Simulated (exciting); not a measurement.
# Core excitons at the S K edge of ZnGa2S4

How far do the exchange and direct terms reshape the S K edge of ZnGa2S4?

Program: exciting sodium. Level of theory: X-ray absorption, core-level Bethe-Salpeter equation, exchange and statically screened direct term, Tamm-Dancoff, all-electron LAPW+lo LDA. Results are calculated unless marked as measured.

## (1) The structure

It takes space group P-42m (No. 111, tetragonal). The conventional cell has a = 5.195 Å, b = 5.195 Å, c = 5.369 Å, α = 90.00°, β = 90.00°, γ = 90.00°. Nearest to Ga lie 4 S at 2.29 Å. Nearest to Zn lie 4 S at 2.33 Å. Nearest to S lie 2 Ga at 2.29 Å and 1 Zn at 2.33 Å. Farther neighbours and most contacts between anions are not listed.

Coordinates:

```xyz
7
Lattice="5.1945 0.0000 0.0000 0.0000 5.1945 0.0000 0.0000 0.0000 5.3687" Properties=species:S:1:pos:R:3 pbc="T T T"
Ga    2.5973    0.0000    2.6843
Ga    0.0000    2.5973    2.6843
Zn    0.0000    0.0000    0.0000
S     3.8319    1.3627    4.0547
S     1.3627    3.8319    4.0547
S     1.3627    1.3627    1.3140
S     3.8319    3.8319    1.3140
```

Differences between curves are given as r.m.s. difference over r.m.s. height.

## (2) The self-consistent potential

The species files are the program's own, with muffin-tin radii set in the input.

Input file input.xml:

```
<input>
  <title>ZnGa2S4</title>
  <structure speciespath="." autormt="false" epslat="1.0e-5">
    <crystal>
      <basevect>9.8162275548 0.0000000000 0.0000000000</basevect>
      <basevect>0.0000000000 9.8162275548 0.0000000000</basevect>
      <basevect>0.0000000000 0.0000000000 10.1453615696</basevect>
    </crystal>
    <species speciesfile="Ga.xml" rmt="2.240">
      <atom coord="0.5000000000 0.0000000000 0.5000000000"/>
      <atom coord="0.0000000000 0.5000000000 0.5000000000"/>
    </species>
    <species speciesfile="Zn.xml" rmt="2.300">
      <atom coord="0.0000000000 0.0000000000 0.0000000000"/>
    </species>
    <species speciesfile="S.xml" rmt="1.964">
      <atom coord="0.7376746200 0.2623253800 0.7552439300"/>
      <atom coord="0.2623253800 0.7376746200 0.7552439300"/>
      <atom coord="0.2623253800 0.2623253800 0.2447560700"/>
      <atom coord="0.7376746200 0.7376746200 0.2447560700"/>
    </species>
  </structure>
  <groundstate do="fromscratch" xctype="LDA_PW" ngridk="3 3 3" rgkmax="6.5" gmaxvr="14" nempty="8" swidth="0.001" maxscl="100" epsengy="1e-5"/>
</input>
```

Run with:

```console
OMP_NUM_THREADS=1 mpirun -n 2 exciting
```

Numbers of over 12 decimals in the logs are rounded to 6 here.

Output:

```text
EXCITING SODIUM started
********************************************************************************
* Ground-state run starting from atomic densities                              *
********************************************************************************
+ Starting initialization                                                      +
[... lattice and species ...]
 Spin treatment                             :    spin-unpolarised
 Number of Bravais lattice symmetries       :      16
[...]
valence-band maximum at    1      0.0000  0.0000  0.0000
     conduction-band minimum at    1      0.0000  0.0000  0.0000
+ Self-consistent loop stopped                                                 +
 STATE.OUT is written
********************************************************************************
* Groundstate module stopped                                                   *
********************************************************************************
 Total time spent (seconds)                 :        97.97
| EXCITING SODIUM stopped                                                      =
[key lines of the parts left out:]
Total energy                               :     -7268.30957782
Fermi energy                               :         0.14441698
```

Run time: 99 s. Hardware: 2 MPI ranks of Intel Xeon at 2.70GHz, shared host.

The mesh shows a gap of 1.82 eV. Core levels (Dirac, from the valence top):

```csv
atom,level,energy (eV)
S,1s1/2,-2389.8
S,2s1/2,-203.7
S,2p1/2,-150.3
S,2p3/2,-149.0
```

## (3) A richer basis for the empty states

Each species file gets more local orbitals, built from u and its energy derivative at 0.15 Ha and u at 0.9 Ha.

input.xml is that of step 2.

Input file SPECIES.xml, added lines:

```
<lo l="L">  <!-- L = 0, 1, 2 -->
  <wf matchingOrder="0" trialEnergy="0.1500" searchE="false"/>
  <wf matchingOrder="1" trialEnergy="0.1500" searchE="false"/>
  <wf matchingOrder="0" trialEnergy="0.9000" searchE="false"/>
</lo>
```

Run with:

```console
OMP_NUM_THREADS=1 mpirun -n 2 exciting
```

Output:

```text
EXCITING SODIUM started
********************************************************************************
* Ground-state run starting from atomic densities                              *
********************************************************************************
+ Starting initialization                                                      +
[... lattice and species ...]
 Spin treatment                             :    spin-unpolarised
 Number of Bravais lattice symmetries       :      16
[...]
valence-band maximum at    1      0.0000  0.0000  0.0000
     conduction-band minimum at    1      0.0000  0.0000  0.0000
+ Self-consistent loop stopped                                                 +
 STATE.OUT is written
********************************************************************************
* Groundstate module stopped                                                   *
********************************************************************************
 Total time spent (seconds)                 :       100.38
| EXCITING SODIUM stopped                                                      =
[key lines of the parts left out:]
Total energy                               :     -7268.31205244
Fermi energy                               :         0.14480724
```

Wall time 1.7 min (2 MPI ranks).

Against the first ground state the total energy moves by -10 meV an atom and the gap by 0.00 eV.

## (4) Screening, kernels and BSE for S atom 4

The absorber has nearest neighbours 2 Ga at 2.29 Å and 1 Zn at 2.33 Å (site symmetry m).

Edit input.xml of step 3 so:

```diff
@@ -22,3 +22,20 @@
   </structure>
-  <groundstate do="fromscratch" xctype="LDA_PW" ngridk="3 3 3" rgkmax="6.5" gmaxvr="14" nempty="8" swidth="0.001" maxscl="100" epsengy="1e-5"/>
+  <groundstate do="skip" xctype="LDA_PW" ngridk="3 3 3" rgkmax="6.5" gmaxvr="14" nempty="8" swidth="0.001" maxscl="100" epsengy="1e-5"/>
+  <xs xstype="BSE" ngridk="3 3 2" ngridq="3 3 2" vkloff="0.097 0.273 0.493" rgkmax="6.5" nempty="52" gqmax="3" lmaxapwwf="5" lmaxemat="2" broad="0.01654" tevout="true">
+    <energywindow intv="87.446 89.063" points="439"/>
+    <screening screentype="full" nempty="85"/>
+    <BSE xas="true" xasspecies="3" xasatom="1" xasedge="K" bsetype="singlet" nstlxas="1 48"/>
+    <qpointset>
+      <qpoint>0 0 0</qpoint>
+    </qpointset>
+    <plan>
+      <doonly task="xsgeneigvec"/>
+      <doonly task="writepmatxs"/>
+      <doonly task="scrgeneigvec"/>
+      <doonly task="scrwritepmat"/>
+      <doonly task="screen"/>
+      <doonly task="scrcoulint"/>
+      <doonly task="exccoulint"/>
+    </plan>
+  </xs>
 </input>
```

Input file input.xml for the last start (plan only):

```
  <plan>
    <doonly task="bse"/>
  </plan>
```

Run with:

```console
OMP_NUM_THREADS=1 mpirun -n 2 exciting
OMP_NUM_THREADS=2 exciting
```

Output:

```text
| EXCITING SODIUM started for task xsgeneigvec ( 301)                          =
One-shot GS runs for BSE calculations
One-shot GS runs for k+qmt/2 grids
Info(xsgeneigvec): Generating eigenvectors for Q-point      1
Info(xsgeneigvec): Generation of eigenvectors finished
| EXCITING SODIUM started for task writepmatxs ( 320)                          =
Info(writepmatxs): Momentum matrix elements finished
| EXCITING SODIUM started for task scrgeneigvec ( 401)                         =
One-shot GS runs for BSE calculations
One-shot GS runs for k+qmt/2 grids
[...]
Info(setup_bse_block): Setting up RR part of hamiltonian
Info(setup_bse_block): Singlet spin state
Info(bse): Diagonalizing RR Hamiltonian (TDA)
Info(bse): Invoking Lapack routine ZHEEVR
      1728 eigen solutions found in the interval:
         i1=       1 i2=    1728
Info(bse): Writing excition energies and oscillator strengths to text file.
Info(makespectrum_dist): Making spectrum using formula for coupling with time reversed AR basis.
Info(makespectrum_dist): Using formalism for vanishing momentum transfer.
Info(writederived): Writing quantities derived from the macroscopic dielectric function.
Info(bselauncher): Spectrum finished for iqmt=  1
Info(bselauncher): All done for BSE type singlet
```

Elapsed: 35 min, on 2 MPI ranks.

Wall time by task: xsgeneigvec 15 s, writepmatxs 14 s, scrgeneigvec 14 s, scrwritepmat 10 s, screen 5.1 min, scrcoulint 6.3 min, exccoulint 23 min, bse 14 s.

The S K spectrum of S atom 4 (energy from the Kohn–Sham onset, core level to the lowest empty state found on the meshes used, 2391.52 eV; the ground-state mesh sets it, and the shifted mesh has its lowest transition 0.95 eV above it; Im ε scaled to the maximum of the singlet run; cut below the end of the band set):

```csv
E (eV),isotropic,ε ⊥ c,ε ∥ c
-4.5,0.02,0.02,0.02
-4.0,0.03,0.02,0.03
-3.5,0.03,0.03,0.03
-3.0,0.04,0.04,0.04
-2.5,0.05,0.05,0.06
-2.0,0.08,0.07,0.09
-1.5,0.12,0.11,0.15
-1.0,0.23,0.20,0.30
-0.5,0.57,0.46,0.80
0.0,0.99,1.05,0.88
0.5,0.77,0.81,0.70
1.0,0.68,0.66,0.72
1.5,0.65,0.60,0.74
2.0,0.58,0.58,0.56
2.5,0.64,0.68,0.56
3.0,0.59,0.61,0.56
3.5,0.49,0.49,0.48
4.0,0.42,0.41,0.45
4.5,0.41,0.40,0.43
5.0,0.38,0.38,0.38
5.5,0.36,0.35,0.39
6.0,0.34,0.32,0.39
6.5,0.34,0.33,0.38
7.0,0.39,0.38,0.41
7.5,0.39,0.38,0.41
8.0,0.35,0.36,0.32
8.5,0.33,0.36,0.26
9.0,0.31,0.34,0.26
9.5,0.25,0.25,0.24
10.0,0.19,0.20,0.18
10.5,0.18,0.17,0.18
11.0,0.19,0.19,0.20
11.5,0.20,0.20,0.21
12.0,0.23,0.22,0.23
12.5,0.24,0.24,0.24
13.0,0.27,0.28,0.25
13.5,0.27,0.28,0.24
14.0,0.27,0.28,0.25
14.5,0.23,0.24,0.23
15.0,0.23,0.22,0.24
15.5,0.22,0.20,0.26
16.0,0.20,0.17,0.27
16.5,0.20,0.17,0.26
17.0,0.22,0.20,0.27
```

Maxima (height): 0.0 eV (1.00), 2.6 eV (0.65), 7.2 eV (0.40) and 13.2 eV (0.27).

The Hamiltonian has 1728 rows. The lowest groups of eigenvalues and the brightest ones, on the scale above (the program counts from the shifted mesh's onset, 0.95 eV higher). Core spinors bring spin-forbidden partners, so dark means forbidden by spin or by symmetry, and the shifted mesh splits states that symmetry would keep together:

```csv
energy (eV),states within 10 meV,relative strength
-0.265,2,0.55
0.068,2,1.00
0.471,2,0.13
0.583,2,0.016
0.599,2,0.018
0.623,2,0.012
0.691,2,0.11
1.408,2,0.11
2.379,2,0.090
3.480,4,0.12
```

## (5) Independent particles

Edit input.xml of step 4 so:

```diff
@@ -26,3 +26,3 @@
     <screening screentype="full" nempty="85"/>
-    <BSE xas="true" xasspecies="3" xasatom="1" xasedge="K" bsetype="singlet" nstlxas="1 48"/>
+    <BSE xas="true" xasspecies="3" xasatom="1" xasedge="K" bsetype="IP" nstlxas="1 48"/>
     <qpointset>
@@ -31,9 +31,3 @@
     <plan>
-      <doonly task="xsgeneigvec"/>
-      <doonly task="writepmatxs"/>
-      <doonly task="scrgeneigvec"/>
-      <doonly task="scrwritepmat"/>
-      <doonly task="screen"/>
-      <doonly task="scrcoulint"/>
-      <doonly task="exccoulint"/>
+      <doonly task="bse"/>
     </plan>
```

Run with:

```console
OMP_NUM_THREADS=2 exciting
```

Output:

```text
| EXCITING SODIUM started for task bse ( 445)                                  =
Info(bselauncher): Init time:    1.298857
Info(bselauncher): Setting up and diagonalizing BSE Hamiltonian.
Info(bselauncher): Using momentum transfer vectors from list :   1 to  1
Info(bselauncher): Distributing qmt-points over   1 processes.
Info(bselauncher): BSE type: IP
Info(bselauncher): Momentum transfer list index: iqmt=  1
Info(bselauncher): Momentum transfer: vqmtl=   0.000   0.000   0.000
Info(bse): Inspecting occupations...
Info(setranges_modxs): Number of non-reduced k-points:       18
[...]
highest unoccupied state:  82
  Opening gap with a scissor of:      0.000/H      0.000/eV
Info(select_transitions): Number of participating transitions:    1728
Info(bse): Selecting transitions...
Info(bse):bsegap (eV):  2392.471173
Info(bse): IP requested, nothing much to do
Info(bse): Writing excition energies and oscillator strengths to text file.
Info(makespectrum_dist): Making spectrum using formula for coupling with time reversed AR basis.
Info(makespectrum_dist): Using formalism for vanishing momentum transfer.
Info(writederived): Writing quantities derived from the macroscopic dielectric function.
Info(bselauncher): Spectrum finished for iqmt=  1
Info(bselauncher): All done for BSE type IP
```

It took 3 s on 2 threads.

Maxima (height): 1.6 eV (0.45), 3.9 eV (0.56), 4.9 eV (0.55), 8.2 eV (0.46) and 9.5 eV (0.47); 2 lower ones aren't listed. Against the singlet run the r.m.s. difference is 58 %. Moving the earlier curve by +2.0 eV leaves 32 %. The highest maximum lies at 3.9 eV (0.56), against 0.0 eV (1.00).

## (6) Exchange alone

Edit input.xml of step 5 so:

```diff
@@ -26,3 +26,3 @@
     <screening screentype="full" nempty="85"/>
-    <BSE xas="true" xasspecies="3" xasatom="1" xasedge="K" bsetype="IP" nstlxas="1 48"/>
+    <BSE xas="true" xasspecies="3" xasatom="1" xasedge="K" bsetype="RPA" nstlxas="1 48"/>
     <qpointset>
```

Run with:

```console
OMP_NUM_THREADS=2 exciting
```

Output:

```text
| EXCITING SODIUM started for task bse ( 445)                                  =
Info(bselauncher): Init time:    2.017962
Info(bselauncher): Setting up and diagonalizing BSE Hamiltonian.
Info(bselauncher): Using momentum transfer vectors from list :   1 to  1
Info(bselauncher): Distributing qmt-points over   1 processes.
Info(bselauncher): BSE type: RPA
Info(bselauncher): Momentum transfer list index: iqmt=  1
Info(bselauncher): Momentum transfer: vqmtl=   0.000   0.000   0.000
Info(bse): Inspecting occupations...
Info(setranges_modxs): Number of non-reduced k-points:       18
[...]
Info(setup_bse_block): Setting up RR part of hamiltonian
Info(setup_bse_block): Using RPA approximation
Info(bse): Diagonalizing RR Hamiltonian (TDA)
Info(bse): Invoking Lapack routine ZHEEVR
      1728 eigen solutions found in the interval:
         i1=       1 i2=    1728
Info(bse): Writing excition energies and oscillator strengths to text file.
Info(makespectrum_dist): Making spectrum using formula for coupling with time reversed AR basis.
Info(makespectrum_dist): Using formalism for vanishing momentum transfer.
Info(writederived): Writing quantities derived from the macroscopic dielectric function.
Info(bselauncher): Spectrum finished for iqmt=  1
Info(bselauncher): All done for BSE type RPA
```

The job ended after 12 s (2 threads).

Maxima (height): 1.6 eV (0.45), 3.9 eV (0.56), 4.9 eV (0.55), 8.2 eV (0.46) and 9.5 eV (0.47); 2 lower ones aren't listed. The spectrum is that of the independent-particle run within 1 %.

## (7) Direct term alone

Edit input.xml of step 6 so:

```diff
@@ -26,3 +26,3 @@
     <screening screentype="full" nempty="85"/>
-    <BSE xas="true" xasspecies="3" xasatom="1" xasedge="K" bsetype="RPA" nstlxas="1 48"/>
+    <BSE xas="true" xasspecies="3" xasatom="1" xasedge="K" bsetype="triplet" nstlxas="1 48"/>
     <qpointset>
```

Run with:

```console
OMP_NUM_THREADS=2 exciting
```

Output:

```text
| EXCITING SODIUM started for task bse ( 445)                                  =
Info(bselauncher): Init time:    1.648838
Info(bselauncher): Setting up and diagonalizing BSE Hamiltonian.
Info(bselauncher): Using momentum transfer vectors from list :   1 to  1
Info(bselauncher): Distributing qmt-points over   1 processes.
Info(bselauncher): BSE type: triplet
Info(bselauncher): Momentum transfer list index: iqmt=  1
Info(bselauncher): Momentum transfer: vqmtl=   0.000   0.000   0.000
Info(bse): Inspecting occupations...
[...]
Info(setup_bse_block): Setting up RR part of hamiltonian
Info(setup_bse_block): Triplet spin state
Info(bse): Diagonalizing RR Hamiltonian (TDA)
Info(bse): Invoking Lapack routine ZHEEVR
      1728 eigen solutions found in the interval:
         i1=       1 i2=    1728
Info(bse): Writing excition energies and oscillator strengths to text file.
Info(makespectrum_dist): Making spectrum using formula for coupling with time reversed AR basis.
Info(makespectrum_dist): Using formalism for vanishing momentum transfer.
Info(writederived): Writing quantities derived from the macroscopic dielectric function.
Info(bselauncher): Spectrum finished for iqmt=  1
Info(bselauncher): All done for BSE type triplet
```

Wall time 14 s (2 threads).

Maxima (height): 0.0 eV (1.00), 2.6 eV (0.65), 7.2 eV (0.40) and 13.2 eV (0.27). The spectrum is that of the singlet run within 1 %.

## (8) Broadening

Changed against the first singlet run: half width (eV) from 0.45 to 0.11.

Edit input.xml of step 7 so:

```diff
@@ -23,6 +23,6 @@
   <groundstate do="skip" xctype="LDA_PW" ngridk="3 3 3" rgkmax="6.5" gmaxvr="14" nempty="8" swidth="0.001" maxscl="100" epsengy="1e-5"/>
-  <xs xstype="BSE" ngridk="3 3 2" ngridq="3 3 2" vkloff="0.097 0.273 0.493" rgkmax="6.5" nempty="52" gqmax="3" lmaxapwwf="5" lmaxemat="2" broad="0.01654" tevout="true">
-    <energywindow intv="87.446 89.063" points="439"/>
+  <xs xstype="BSE" ngridk="3 3 2" ngridq="3 3 2" vkloff="0.097 0.273 0.493" rgkmax="6.5" nempty="52" gqmax="3" lmaxapwwf="5" lmaxemat="2" broad="0.00404" tevout="true">
+    <energywindow intv="87.446 89.063" points="1199"/>
     <screening screentype="full" nempty="85"/>
-    <BSE xas="true" xasspecies="3" xasatom="1" xasedge="K" bsetype="triplet" nstlxas="1 48"/>
+    <BSE xas="true" xasspecies="3" xasatom="1" xasedge="K" bsetype="singlet" nstlxas="1 48"/>
     <qpointset>
```

Run with:

```console
OMP_NUM_THREADS=2 exciting
```

Output:

```text
| EXCITING SODIUM started for task bse ( 445)                                  =
Info(bselauncher): Init time:    2.076828
Info(bselauncher): Setting up and diagonalizing BSE Hamiltonian.
Info(bselauncher): Using momentum transfer vectors from list :   1 to  1
Info(bselauncher): Distributing qmt-points over   1 processes.
Info(bselauncher): BSE type: singlet
Info(bselauncher): Momentum transfer list index: iqmt=  1
Info(bselauncher): Momentum transfer: vqmtl=   0.000   0.000   0.000
Info(bse): Inspecting occupations...
[...]
Info(setup_bse_block): Setting up RR part of hamiltonian
Info(setup_bse_block): Singlet spin state
Info(bse): Diagonalizing RR Hamiltonian (TDA)
Info(bse): Invoking Lapack routine ZHEEVR
      1728 eigen solutions found in the interval:
         i1=       1 i2=    1728
Info(bse): Writing excition energies and oscillator strengths to text file.
Info(makespectrum_dist): Making spectrum using formula for coupling with time reversed AR basis.
Info(makespectrum_dist): Using formalism for vanishing momentum transfer.
Info(writederived): Writing quantities derived from the macroscopic dielectric function.
Info(bselauncher): Spectrum finished for iqmt=  1
Info(bselauncher): All done for BSE type singlet
```

The job ended after 12 s (2 threads).

Against the singlet run the r.m.s. difference is 39 %. The highest maximum lies at 0.1 eV (2.64), against 0.0 eV (1.00). Only the width of each line changes; the area stays. A table step wider than the lines misses their tops.

```csv
E (eV),first run,this run
-4.0,0.03,0.01
-3.0,0.04,0.01
-2.0,0.08,0.02
-1.0,0.23,0.07
0.0,0.99,1.99
1.0,0.68,0.73
2.0,0.58,0.47
3.0,0.59,0.59
4.0,0.42,0.33
5.0,0.38,0.35
6.0,0.34,0.36
7.0,0.39,0.43
8.0,0.35,0.36
9.0,0.31,0.33
10.0,0.19,0.16
11.0,0.19,0.21
12.0,0.23,0.23
13.0,0.27,0.33
14.0,0.27,0.33
15.0,0.23,0.21
16.0,0.20,0.17
17.0,0.22,0.28
```

(Continued in part 2 of 2.)

[Banner, clock and machine lines of the logs are left out without a mark of their own.]

[Logs are printed without paths, hosts, clocks, repeated set-up lines and the standing remarks that a program may print on its own settings, such as how far it seeks lower states.]

[Hosts, paths, dates, database ids (printed as entryN), source tags and the programs' standing remarks are cut or masked in the printed files.]
